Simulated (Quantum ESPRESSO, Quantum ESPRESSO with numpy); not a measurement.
## CdTe: electron mobility, acoustic against temperature, fitted and tested on a withheld row

The database entry behind the starting cell differs from later determinations by our own check (an axis about 1.1 % short against later determinations), so it need not match the best structure at ambient conditions.

System: CdTe, 1 Cd and 1 Te in the cell, space group F-43m. Cell as run: a = 4.533, b = 4.533, c = 4.533 Å, angles 60.0, 60.0, 60.0°, 2 atoms. From the study “What limits the mobility in CdTe”.

Method: DFT LDA, scalar-relativistic, plane waves, GBRV ultrasoft pseudopotentials (Quantum ESPRESSO 7.5). Settings shared by all rows: cutoff 40 Ry, fixed occupations. The relaxation-time mobilities include in-scattering, computed again from the inputs after a first pass without it. The continuum model cannot tell whether a carrier traps itself on a few atoms, as holes do in many halides and oxides. Two models stand side by side: the polaron model dresses the carrier and counts polar modes alone, while the relaxation-time model keeps the bare mass and adds acoustic and impurity scattering, so their mobilities need not agree. Hellwarth's formula also reads low where kT is well under the phonon energy, by about 3kT/2ħω. These are closed-form models on parabolic, isotropic bands, good for trends.

Models at n = N_ionised = 1e16 cm^-3; no intervalley or optical deformation scattering.

Computed values, one withheld:

```tsv
temperature (K)	electron mobility, acoustic (cm²/Vs)
100	1460000
150	807000
200	527000
300	288000
400	?
500	134000
700	81100
```

**Question.** What electron mobility, acoustic should the row at temperature = 400 K hold? Fit a suitable law to the other rows.

**Law.** Phonon-limited mobilities often follow a power of the temperature over a limited range, a straight line of ln μ against ln T. Only rows from 200 K up are used. In symbols, ln μ = c0 + c1 ln T, with electron mobility, acoustic in cm²/Vs.

**Fit.** Least squares on 4 rows: the means are 5.94195 for ln T and 12.2137 for ln μ; the sums about the means are Sxx = 0.916402 and Sxy = -1.36954. So c1 = Sxy/Sxx = -1.4945 and c0 = 12.2137 − c1 × 5.94195 = 21.094.

```tsv
temperature (K)	ln T	ln μ	computed	fit	computed − fit
200	5.2983	13.1750	527000	527387.4	-387.4
300	5.7038	12.5707	288000	287699.2	300.8
500	6.2146	11.8056	134000	134091.9	-91.9
700	6.5511	11.3034	81100	81095.4	4.6
```

The exponent is c1 = -1.49, so μ goes as T^-1.5 over this range. This recovers the T^(−3/2) law that the deformation-potential formula has built in.

**Prediction.** At temperature = 400 K, ln T = 5.9915, the fit gives ln μ = 12.1397, so the law predicts 187157.0 cm²/Vs. The computed value is 187000 cm²/Vs, 157.0 below the prediction (0.1 % of it). The row lies between fitted rows, so this is an interpolation.

Wall times in the study that this comes from, which may hold more runs than are used here (LDA, CdTe, 2 atoms, cutoff 40 Ry), on shared hosts:

| program | run | k-mesh | dense mesh | hardware | runs | wall time |
| --- | --- | --- | --- | --- | --- | --- |
| Quantum ESPRESSO's pw.x | SCF | 6×6×6 | – | 4 MPI ranks of Arm Neoverse V2 | 5 | 3.1 to 6.3 s each |
| Quantum ESPRESSO's pw.x | SCF | 8×8×8 | – | 4 MPI ranks of Arm Neoverse V2 | 1 | 6 s |
| Quantum ESPRESSO's pw.x | states at fixed density | 18×18×18 | 18×18×18 | 4 MPI ranks of Arm Neoverse V2 | 1 | 30 s |
| Quantum ESPRESSO's pw.x | bands at fixed density | – | – | 4 MPI ranks of Arm Neoverse V2 | 8 | 1.4 to 15 s each |
| Quantum ESPRESSO's pw.x | relaxation of atoms | 6×6×6 | – | 4 MPI ranks of Arm Neoverse V2 | 2 | 19 to 21 s each |
| Quantum ESPRESSO's ph.x | phonons by linear response | 8×8×8 | – | 4 MPI ranks of Arm Neoverse V2 | 1 | 80 s |
| Quantum ESPRESSO's dynmat.x | zone-centre modes, IR and Raman | 8×8×8 | – | 1 thread of Arm Neoverse V2 | 2 | 0.47 s each |

Each time is that of one step. Some steps read the files of earlier runs, which need not all be listed here.

[Launcher and loader lines and one remark on files are left out of these logs.]

[Logs are printed without paths, hosts, clocks, repeated set-up lines and the standing remarks that a program may print on its own settings, such as how far it seeks lower states.]

[Hosts, paths, dates, database ids (printed as entryN), source tags and the programs' standing remarks are cut or masked in the printed files.]
